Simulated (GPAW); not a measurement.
**Core-hole calculation of the P K edge in CaP2Pd2 (I4/mmm)**

Aim: the near-edge shape at the P K edge of CaP2Pd2 (I4/mmm), and what the core hole does to it.

Calculated with GPAW 26.7.0; X-ray absorption from dipole matrix elements to empty bands, plane-wave PAW LDA.

## (1) Starting point

Symmetry: I4/mmm, No. 139, tetragonal system. The conventional cell has a = 4.155 Å, b = 4.155 Å, c = 9.671 Å, α = 90.00°, β = 90.00°, γ = 90.00°. Nearest to Pd lie 4 P at 2.47 Å and 4 Pd at 2.94 Å and 4 Ca at 3.19 Å. Ca has 8 P at 3.13 Å and 8 Pd at 3.19 Å nearest. Nearest to P lie 1 P at 2.16 Å and 4 Pd at 2.47 Å and 4 Ca at 3.13 Å. Farther neighbours are not listed.

Structure file:

```cif
data_structure
_symmetry_space_group_name_H-M 'I4/mmm'
_symmetry_Int_Tables_number 139
_cell_length_a 4.1555
_cell_length_b 4.1555
_cell_length_c 9.6707
_cell_angle_alpha 90.000
_cell_angle_beta 90.000
_cell_angle_gamma 90.000
_cell_volume 166.99
loop_
_atom_site_label
_atom_site_type_symbol
_atom_site_symmetry_multiplicity
_atom_site_Wyckoff_symbol
_atom_site_fract_x
_atom_site_fract_y
_atom_site_fract_z
_atom_site_occupancy
Pd1 Pd 4 d 0.50000 0.00000 0.25000 1
Ca1 Ca 2 a 0.00000 0.00000 0.00000 1
P1 P 4 e 0.00000 0.00000 0.38810 1
```

## (2) Ground state of the crystal

The ground state comes first: it tells whether the system has a gap, which decides how the excited electron is treated.

Contents of scf.py:

```python
import numpy as np
from ase import Atoms
from ase.parallel import parprint, paropen
from gpaw import GPAW, PW, FermiDirac, Mixer, MixerDif, setup_paths
from gpaw.test import gen
setup_paths.insert(0, '.')
gen('P', name='nch1s', xcname='LDA', corehole=(1, 0, 0), write_xml=True)
from gpaw.mpi import world
world.barrier()

atoms = Atoms('Pd2CaP2',
    cell=[[-2.07772567, 2.07772567, 4.83534148],
     [2.07772567, -2.07772567, 4.83534148],
     [2.07772567, 2.07772567, -4.83534148]],
    scaled_positions=[[0.25, 0.75, 0.5],
     [0.75, 0.25, 0.5],
     [0, 0, 0],
     [0.38810132, 0.38810132, 0],
     [0.61189868, 0.61189868, 0]],
    pbc=True)
atoms.calc = calc = GPAW(legacy_gpaw=True, mode=PW(430), xc='LDA', setups={3: 'nch1s'},
    kpts={'size': (8, 8, 8), 'gamma': True}, occupations=FermiDirac(0.05),
    charge=0, mixer=Mixer(0.1, 5, 50), maxiter=150,
    convergence={'density': 0.0001}, txt='scf.txt')
energy = atoms.get_potential_energy() + calc.get_reference_energy()
ef = calc.get_fermi_level()
out = dict(energy=energy, fermi=ef, forces=atoms.get_forces().tolist())
parprint(f'all-electron energy {energy:.4f} eV, Fermi level {ef:.4f} eV')
ev = np.array([[calc.get_eigenvalues(k, s) for k in range(len(calc.get_ibz_k_points()))] for s in range(calc.get_number_of_spins())])
out['homo'], out['lumo'], out['counts'] = ev[ev < ef].max(), ev[ev > ef].min(), sorted(set((ev < ef).sum((0, 2)).tolist()))
out['filled'] = (ev[:, 0] < ef).sum(1).tolist()
import json
with paropen('out.json', 'w') as f:
    json.dump(out, f)
```

Launch:

```console
OMP_NUM_THREADS=1 mpirun -n 4 gpaw python scf.py
```

Numbers of over 12 decimals in the logs are rounded to 6 here.

What it wrote:

```text
Input parameters:
  convergence: {density: 0.0001}
  kpts: {gamma: True,
         size: (8, 8, 8)}
  maxiter: 150
  mixer: {backend: pulay,
          beta: 0.1,
          method: separate,
          nmaxold: 5,
          weight: 50}
  mode: {ecut: 430.0,
         name: pw}
  occupations: {fixmagmom: False,
                name: fermi-dirac,
                width: 0.05}
  setups: {3: nch1s}

Initialize ...

[... PAW data sets ...]

Reference energy: -311207.780667  # eV

Spin-paired calculation

[... convergence settings ...]
Symmetries present (total): 8
  [... symmetry matrices ...]

512 k-points: 8 x 8 x 8 Monkhorst-Pack grid + [1/16,1/16,1/16]
59 k-points in the irreducible part of the Brillouin zone
       k-points in crystal coordinates                weights
   0:     0.00000000    0.00000000    0.00000000          1/512
   1:     0.12500000   -0.12500000    0.00000000          4/512
   2:     0.12500000   -0.12500000    0.12500000          4/512
   3:     0.12500000    0.00000000    0.00000000          8/512
   4:     0.12500000    0.12500000   -0.12500000          2/512
   5:     0.25000000   -0.25000000    0.00000000          4/512
   6:     0.25000000   -0.25000000    0.12500000          8/512
   7:     0.25000000   -0.25000000    0.25000000          4/512
   8:     0.25000000   -0.12500000    0.00000000         16/512
   9:     0.25000000   -0.12500000    0.12500000          8/512
          ...
  58:     0.50000000    0.50000000    0.50000000          1/512

Wave functions: Plane wave expansion
  Cutoff energy: 430.000 eV
  Number of coefficients (min, max): 1652, 1710
  Pulay-stress correction: 0.000000 eV/Ang^3 (de/decut=0.000000)
  Using FFTW library
  Wavefunction extrapolation:
    Improved wavefunction reuse through dual PAW basis

Occupation numbers: Fermi-Dirac:
  width: 0.0500  # eV

Eigensolver
   Davidson(niter=2)

Densities:
  Coarse grid: 28*28*28 grid
  Fine grid: 56*56*56 grid
  Total Charge: 0.000000

Density mixing:
  Method: separate
  Backend: pulay
  Linear mixing parameter: 0.1
  old densities: 5
  Width of damping distribution: 1.1
  Damping of long wavelength oscillations: 50

[... Hamiltonian set-up ...]
Number of atoms: 5
Number of atomic orbitals: 37
Number of bands in calculation: 36
Number of valence electrons: 52
Bands to converge: occupied

... initialized

Initializing position-dependent things.

Density initialized from atomic densities
Creating initial wave functions:
  36 bands from LCAO basis set

       P

       P Pd
            Pd

       Ca

Atomic positions and initial magnetic moments

Positions:
   0 Pd     2.077726    0.000000    2.417671    ( 0.0000,  0.0000,  0.0000)
   1 Pd    -0.000000    2.077726    2.417671    ( 0.0000,  0.0000,  0.0000)
   2 Ca     0.000000    0.000000    0.000000    ( 0.0000,  0.0000,  0.0000)
   3 P      0.000000   -0.000000    3.753205    ( 0.0000,  0.0000,  0.0000)
   4 P     -0.000000    0.000000    5.917478    ( 0.0000,  0.0000,  0.0000)

Unit cell:
           periodic     x           y           z      points  spacing
  1. axis:    yes   -2.077726    2.077726    4.835341    28     0.1364
  2. axis:    yes    2.077726   -2.077726    4.835341    28     0.1364
  3. axis:    yes    2.077726    2.077726   -4.835341    28     0.1049

  Lengths:   5.658128   5.658128   5.658128
  Angles:  136.912598 136.912598  62.572556

Effective grid spacing dv^(1/3) = 0.1561

iter:   1   -34.621012
iter:   2   -31.070730   -0.46  -1.11
iter:   3   -29.556215   -0.72  -1.31
iter:   4   -29.472616   -2.13  -1.58
iter:   5   -29.408458   -2.21  -1.68
iter:   6   -29.407348   -1.84  -1.96
iter:   7   -29.368099   -3.07  -2.31
iter:   8   -29.360043   -3.17  -2.65
iter:   9   -29.360049c  -4.16  -3.16
iter:  10   -29.359907c  -4.36  -3.33
iter:  11   -29.359905c  -5.54  -3.78
iter:  12   -29.359903c  -6.20  -3.84
iter:  13   -29.359903c  -6.05  -3.93
iter:  14   -29.359901c  -6.44  -4.17c
iter:  15   -29.359903c  -7.05  -4.41c
iter:  16   -29.359903c  -7.41c -4.49c

Converged after 16 iterations.

Dipole moment: (0.000000, -0.000000, 0.000000) |e|*Ang

Energy contributions relative to reference atoms: (reference = -311207.780667)

Kinetic:         +7.585116
Potential:      -11.694115
External:        +0.000000
XC:             -24.234854
Entropy (-ST):   -0.014374
Local:           -1.008864
SIC:             +0.000000
--------------------------
Free energy:    -29.367090
Extrapolated:   -29.359903

Showing only first 2 kpts
 Kpt  Band  Eigenvalues  Occupancy
  0    24      7.47112    2.00000
  0    25      8.57113    1.83489
  0    26      8.57113    1.83489
  0    27      9.17924    0.00012

  1    24      7.80671    2.00000
  1    25      7.99409    2.00000
  1    26      8.25085    1.99970
  1    27     10.36945    0.00000

Fermi level: 8.69154

No gap
No difference between direct/indirect transitions

Forces in eV/Ang:
  0 Pd    0.00000    0.00000    0.00000
  1 Pd    0.00000    0.00000    0.00000
  2 Ca    0.00000   -0.00000   -0.00000
  3 P    -0.00000   -0.00000   -0.50128
  4 P     0.00000    0.00000    0.50128
Scalar-relativistic atomic LDA calculation for P (Phosphorus, Z=15)
Core hole in 1s state (1s occupation: 2.0)
450 radial gridpoints.
|------------------------------------------------|
|------------------------------------------------|
[... the atom generator's iteration count ...]

Energy contributions:
-------------------------
Kinetic:     +341.479749
XC:           -21.839194
Potential:   -660.402537
-------------------------
Total:       -340.761981

state      eigenvalue         ekin         rmax
-----------------------------------------------
1s^2.0 :   -76.281580   106.327718        0.068
2s^2.0 :    -6.362337    15.621703        0.420
2p^6.0 :    -4.575935    14.804944        0.354
3s^2.0 :    -0.515028     2.181743        1.565
3p^3.0 :    -0.205646     1.462587        1.827
-----------------------------------------------
(units: Bohr and Hartree)

Generating PAW setup
Kinetic energy of the core from tauc = 333.550059
Cutoffs:
rc(s)=1.800
rc(p)=1.800
rc(d)=1.800
rc(vbar)=1.620
rc(comp)=1.800
rc(nct)=1.800

Kinetic energy of the core states: 332.728503
Charge: 0.0
Core electrons: 10.0
Valence electrons: 5.0
Pseudo-core charge: 0.181656
Shape function alpha=3.086
Pseudo-electron charge 5.454854
state    eigenvalue         norm
--------------------------------
3s(2) :    -0.515028     1.126397
*s    :     0.484972
3p(3) :    -0.205646     1.006802
*p    :     0.794354
*d    :     0.000000
--------------------------------

Diagonalizing with gridspacing h=0.050

state   all-electron     PAW
-------------------------------
3s:      -0.515028    -0.515337
3p:      -0.205646    -0.205904
*d:                    0.038554
*f:                    0.072541
-------------------------------
all-electron energy -311237.1406 eV, Fermi level 8.6915 eV
```

The job ended after 28 s (4 MPI ranks of Arm Neoverse V2, shared host; peak memory 0.22 GiB).

The mesh shows no gap, so the system is treated as a metal and the core electron is put at the Fermi level (neutral cell).

## (3) Spectrum without a core hole, P atom 4

Without a hole the spectrum is the empty density of states of the right symmetry on the absorber, weighted by matrix elements. It needs only the small cell and serves as the baseline. The data set with a hole of occupation 0 only carries the core orbital.

The absorber has 1 P at 2.16 Å and 4 Pd at 2.47 Å (5-fold, site symmetry 4mm).

Contents of xas.py:

```python
import numpy as np
from ase import Atoms
from ase.parallel import parprint, paropen
from gpaw import GPAW, PW, FermiDirac, Mixer, MixerDif, setup_paths
from gpaw.test import gen
setup_paths.insert(0, '.')
gen('P', name='nch1s', xcname='LDA', corehole=(1, 0, 0), write_xml=True)
from gpaw.mpi import world
world.barrier()

atoms = Atoms('Pd2CaP2',
    cell=[[-2.07772567, 2.07772567, 4.83534148],
     [2.07772567, -2.07772567, 4.83534148],
     [2.07772567, 2.07772567, -4.83534148]],
    scaled_positions=[[0.25, 0.75, 0.5],
     [0.75, 0.25, 0.5],
     [0, 0, 0],
     [0.38810132, 0.38810132, 0],
     [0.61189868, 0.61189868, 0]],
    pbc=True)
atoms.calc = calc = GPAW(legacy_gpaw=True, mode=PW(430), xc='LDA', setups={3: 'nch1s'},
    kpts={'size': (11, 11, 11), 'gamma': True}, occupations=FermiDirac(0.1),
    charge=0, mixer=Mixer(0.1, 5, 50), maxiter=150,
    convergence={'density': 0.0001}, txt='scf.txt')
energy = atoms.get_potential_energy() + calc.get_reference_energy()
ef = calc.get_fermi_level()
out = dict(energy=energy, fermi=ef, forces=atoms.get_forces().tolist())
parprint(f'all-electron energy {energy:.4f} eV, Fermi level {ef:.4f} eV')
ev = np.array([[calc.get_eigenvalues(k, s) for k in range(len(calc.get_ibz_k_points()))] for s in range(calc.get_number_of_spins())])
out['homo'], out['lumo'], out['counts'] = ev[ev < ef].max(), ev[ev > ef].min(), sorted(set((ev < ef).sum((0, 2)).tolist()))
out['filled'] = (ev[:, 0] < ef).sum(1).tolist()

from ase.units import Ha
from gpaw.xas import dipole_matrix_elements
nb = int(calc.get_number_of_electrons() / 2) + 63
top, nb = nb, nb + 8 + nb // 12
nscf = calc.fixed_density(kpts={'size': (10, 10, 10), 'gamma': True}, nbands=nb,
    convergence={'bands': top, 'eigenstates': 1e-5}, maxiter=60, txt='nscf.txt')
cell = atoms.cell.array
ops = [cell.T @ U.T @ np.linalg.inv(cell.T) for U in nscf.wfs.kd.symmetry.op_scc]
E = np.arange(-25, 34, 0.1)
fwhm = np.interp(E, [4, 25], [0.9, 3.5])
Y, X, zero, highest = 0, 0, 1e9, 1e9
for spin in range(nscf.get_number_of_spins()):
    wfs = nscf.wfs
    A = dipole_matrix_elements(wfs.setups[3])
    eps = np.zeros((wfs.kd.nibzkpts, nb))
    d = np.zeros((3, A.shape[1], wfs.kd.nibzkpts, nb), complex)
    for kpt in wfs.kpt_u:
        if kpt.s == spin and 3 in kpt.P_ani:
            eps[kpt.k] = kpt.eps_n * Ha
            d[:, :, kpt.k] = (kpt.weight * wfs.nspins / 2) ** 0.5 * np.inner(A, kpt.P_ani[3])
    world.sum(eps)
    world.sum(d)
    T = np.einsum('amkn,bmkn->abkn', d, d.conj()).real
    T = sum(np.einsum('ai,ijkn,bj->abkn', R, T, R) for R in ops) / len(ops)
    empty = eps > ef
    zero, highest = min(zero, eps[empty].min()), min(highest, eps[:, top - 1].min())
    lines = [(eps, T, empty)] if spin == 0 else lines + [(eps, T, empty)]
for eps, T, empty in lines:
    f = np.einsum('aakn->akn', T).reshape(3, -1)
    x = eps.ravel() - zero
    w = np.interp(x, E, fwhm) / 2.35482
    g = np.exp(-0.5 * ((E[:, None] - x) / w) ** 2) / (w * (2 * np.pi) ** 0.5)
    Y = Y + (f * empty.ravel()) @ g.T
    X = X + (f * ~empty.ravel()) @ g.T
out.update(E=E.round(2).tolist(), xas=Y.tolist(), xes=X.tolist(), zero=zero, valid=highest - zero, nk=len(eps), nb=nb)
for i in range(0, len(E), 10):
    parprint(f'{E[i]:7.2f}', *(f'{v:10.3e}' for v in Y[:, i]))
import json
with paropen('out.json', 'w') as f:
    json.dump(out, f)
```

Launch:

```console
OMP_NUM_THREADS=1 mpirun -n 4 gpaw python xas.py
```

What it wrote:

```text
Input parameters:
  convergence: {density: 0.0001}
  kpts: {gamma: True,
         size: (11, 11, 11)}
  maxiter: 150
  mixer: {backend: pulay,
          beta: 0.1,
          method: separate,
          nmaxold: 5,
          weight: 50}
  mode: {ecut: 430.0,
         name: pw}
  occupations: {fixmagmom: False,
                name: fermi-dirac,
                width: 0.1}
  setups: {3: nch1s}

Initialize ...

[...]
*p    :     0.794354
*d    :     0.000000
--------------------------------

Diagonalizing with gridspacing h=0.050

state   all-electron     PAW
-------------------------------
3s:      -0.515028    -0.515337
3p:      -0.205646    -0.205904
*d:                    0.038554
*f:                    0.072541
-------------------------------
all-electron energy -311237.1394 eV, Fermi level 8.7091 eV
[...]
32.00  3.982e-06  3.982e-06  4.517e-06
  33.00  4.045e-06  4.045e-06  4.180e-06
[key lines of the parts left out:]
Converged after 17 iterations.
Dipole moment: (-0.000000, 0.000000, -0.000000) |e|*Ang
Free energy:    -29.389340
Fermi level: 8.70913
```

It took 2.2 min on 4 MPI ranks; peak memory 0.45 GiB.

The P K spectrum, P atom 4, no core hole (energy from the lowest empty level; intensity scaled to a mean of 1 over the first 20 eV; polarised curves are means over the symmetry-equivalent atoms):

```csv
E (eV),isotropic,ε ⊥ c,ε ∥ c
-2.0,0.00,0.00,0.00
-1.5,0.00,0.00,0.00
-1.0,0.00,0.01,0.00
-0.5,0.10,0.13,0.05
0.0,0.52,0.66,0.23
0.5,0.80,1.07,0.27
1.0,0.77,1.03,0.26
1.5,0.85,0.88,0.80
2.0,0.92,0.72,1.32
2.5,0.79,0.56,1.24
3.0,0.71,0.50,1.13
3.5,1.03,0.79,1.52
4.0,1.56,1.34,2.00
4.5,1.84,1.61,2.28
5.0,1.80,1.58,2.23
5.5,1.54,1.44,1.76
6.0,1.35,1.30,1.46
6.5,1.46,1.41,1.56
7.0,1.63,1.62,1.65
7.5,1.64,1.69,1.52
8.0,1.51,1.63,1.27
8.5,1.28,1.45,0.95
9.0,0.98,1.15,0.65
9.5,0.74,0.88,0.46
10.0,0.65,0.77,0.41
10.5,0.67,0.79,0.43
11.0,0.71,0.83,0.48
11.5,0.73,0.81,0.56
12.0,0.73,0.76,0.68
12.5,0.73,0.70,0.81
13.0,0.74,0.66,0.89
13.5,0.74,0.65,0.91
14.0,0.74,0.66,0.92
14.5,0.76,0.67,0.94
15.0,0.80,0.70,0.98
15.5,0.85,0.75,1.04
16.0,0.89,0.80,1.08
16.5,0.93,0.85,1.09
17.0,0.95,0.88,1.09
17.5,0.94,0.87,1.08
18.0,0.91,0.84,1.06
18.5,0.88,0.79,1.05
19.0,0.84,0.75,1.03
19.5,0.81,0.72,1.01
20.0,0.79,0.69,0.99
20.5,0.78,0.68,0.98
21.0,0.77,0.67,0.96
21.5,0.77,0.68,0.95
22.0,0.77,0.70,0.91
22.5,0.77,0.73,0.86
23.0,0.77,0.77,0.78
23.5,0.76,0.79,0.70
24.0,0.75,0.81,0.63
24.5,0.74,0.82,0.57
25.0,0.72,0.82,0.53
25.5,0.70,0.80,0.51
26.0,0.69,0.79,0.50
26.5,0.69,0.77,0.52
27.0,0.69,0.76,0.55
27.5,0.71,0.76,0.61
28.0,0.74,0.77,0.69
28.5,0.78,0.78,0.77
29.0,0.82,0.80,0.86
29.5,0.86,0.81,0.94
30.0,0.88,0.82,1.00
30.5,0.89,0.83,1.02
31.0,0.89,0.83,1.02
31.5,0.89,0.84,0.99
32.0,0.88,0.84,0.96
```

Main maxima below 24 eV (height): 1.9 eV (0.93), 4.7 eV (1.85), 7.3 eV (1.65) and 17.1 eV (0.95). A K edge sees empty p states on the absorber.

The same matrix elements for filled bands give the P K emission of P atom 4 (ground-state approximation; energy from the lowest empty level, largest value 1):

```csv
E (eV),emission
-24.00,0.00
-23.25,0.00
-22.50,0.00
-21.75,0.00
-21.00,0.00
-20.25,0.00
-19.50,0.00
-18.75,0.00
-18.00,0.00
-17.25,0.00
-16.50,0.00
-15.75,0.00
-15.00,0.00
-14.25,0.00
-13.50,0.01
-12.75,0.04
-12.00,0.01
-11.25,0.01
-10.50,0.05
-9.75,0.05
-9.00,0.00
-8.25,0.00
-7.50,0.05
-6.75,0.43
-6.00,0.94
-5.25,0.88
-4.50,0.68
-3.75,0.37
-3.00,0.23
-2.25,0.19
-1.50,0.33
-0.75,0.45
0.00,0.21
0.75,0.01
1.50,0.00
2.25,0.00
3.00,0.00
```

Emission maxima: -10.2 eV (0.07), -5.8 eV (1.00) and -0.8 eV (0.45).

## (4) Supercell without a hole, the energy reference

The photon energy needs a difference of total energies, so the cell and mesh of the coming hole run are first run without a hole.

scf.py, as its differences from that of step 2:

```diff
@@ -10,14 +10,34 @@
 
-atoms = Atoms('Pd2CaP2',
-    cell=[[-2.07772567, 2.07772567, 4.83534148],
-     [2.07772567, -2.07772567, 4.83534148],
-     [2.07772567, 2.07772567, -4.83534148]],
-    scaled_positions=[[0.25, 0.75, 0.5],
-     [0.75, 0.25, 0.5],
+atoms = Atoms('Pd10Ca5P10',
+    cell=[[2.07772567, 6.23317701, -4.83534148],
+     [6.23317701, -2.07772567, -4.83534148],
+     [-2.07772567, -6.23317701, -4.83534148]],
+    scaled_positions=[[0.65, 0.3, 0.55],
+     [0.85, 0.7, 0.95],
+     [0.25, 0.5, 0.75],
+     [0.05, 0.1, 0.35],
+     [0.45, 0.9, 0.15],
+     [0.95, 0.9, 0.65],
+     [0.15, 0.3, 0.05],
+     [0.55, 0.1, 0.85],
+     [0.35, 0.7, 0.45],
+     [0.75, 0.5, 0.25],
      [0, 0, 0],
-     [0.38810132, 0.38810132, 0],
-     [0.61189868, 0.61189868, 0]],
+     [0.2, 0.4, 0.4],
+     [0.6, 0.2, 0.2],
+     [0.4, 0.8, 0.8],
+     [0.8, 0.6, 0.6],
+     [0.61189868, 0, 0.61189868],
+     [0.81189868, 0.4, 0.01189868],
+     [0.21189868, 0.2, 0.81189868],
+     [0.01189868, 0.8, 0.41189868],
+     [0.41189868, 0.6, 0.21189868],
+     [0.38810132, 0, 0.38810132],
+     [0.58810132, 0.4, 0.78810132],
+     [0.98810132, 0.2, 0.58810132],
+     [0.78810132, 0.8, 0.18810132],
+     [0.18810132, 0.6, 0.98810132]],
     pbc=True)
-atoms.calc = calc = GPAW(legacy_gpaw=True, mode=PW(430), xc='LDA', setups={3: 'nch1s'},
-    kpts={'size': (8, 8, 8), 'gamma': True}, occupations=FermiDirac(0.05),
+atoms.calc = calc = GPAW(legacy_gpaw=True, mode=PW(430), xc='LDA', setups={15: 'nch1s'},
+    kpts={'size': (4, 4, 4), 'gamma': True}, occupations=FermiDirac(0.1),
     charge=0, mixer=Mixer(0.1, 5, 50), maxiter=150,
```

Launch:

```console
OMP_NUM_THREADS=1 mpirun -n 4 gpaw python scf.py
```

What it wrote:

```text
Input parameters:
  convergence: {density: 0.0001}
  kpts: {gamma: True,
         size: (4, 4, 4)}
  maxiter: 150
  mixer: {backend: pulay,
          beta: 0.1,
          method: separate,
          nmaxold: 5,
          weight: 50}
  mode: {ecut: 430.0,
         name: pw}
  occupations: {fixmagmom: False,
                name: fermi-dirac,
                width: 0.1}
  setups: {15: nch1s}

Initialize ...

[...]
3s(2) :    -0.515028     1.126397
*s    :     0.484972
3p(3) :    -0.205646     1.006802
*p    :     0.794354
*d    :     0.000000
--------------------------------

Diagonalizing with gridspacing h=0.050

state   all-electron     PAW
-------------------------------
3s:      -0.515028    -0.515337
3p:      -0.205646    -0.205904
*d:                    0.038554
*f:                    0.072541
-------------------------------
all-electron energy -1556185.6630 eV, Fermi level 8.7105 eV
[key lines of the parts left out:]
Converged after 18 iterations.
Dipole moment: (0.000000, 0.000000, 0.000000) |e|*Ang
Free energy:   -146.926315
Fermi level: 8.71050
```

The job ended after 3.7 min (4 MPI ranks; peak memory 0.54 GiB; 15 min of CPU time).

Reference energy: -1556185.663 eV with the cores included.

[end of part 1 of 2]

[Banner, clock and machine lines of the logs are left out without a mark of their own.]

[Logs are printed without paths, hosts, clocks, repeated set-up lines and the standing remarks that a program may print on its own settings, such as how far it seeks lower states.]

[Hosts, paths, dates, database ids (printed as entryN), source tags and the programs' standing remarks are cut or masked in the printed files.]

[Lists of maxima count a maximum above −3 eV only where it reaches 4 % of the highest in the window and stands out from its surroundings by 2 % of it (1.5 % where it reaches 55 %); shoulders and weaker maxima are passed over, and of the rest the first, up to two pre-edge ones and the few strongest are named.]
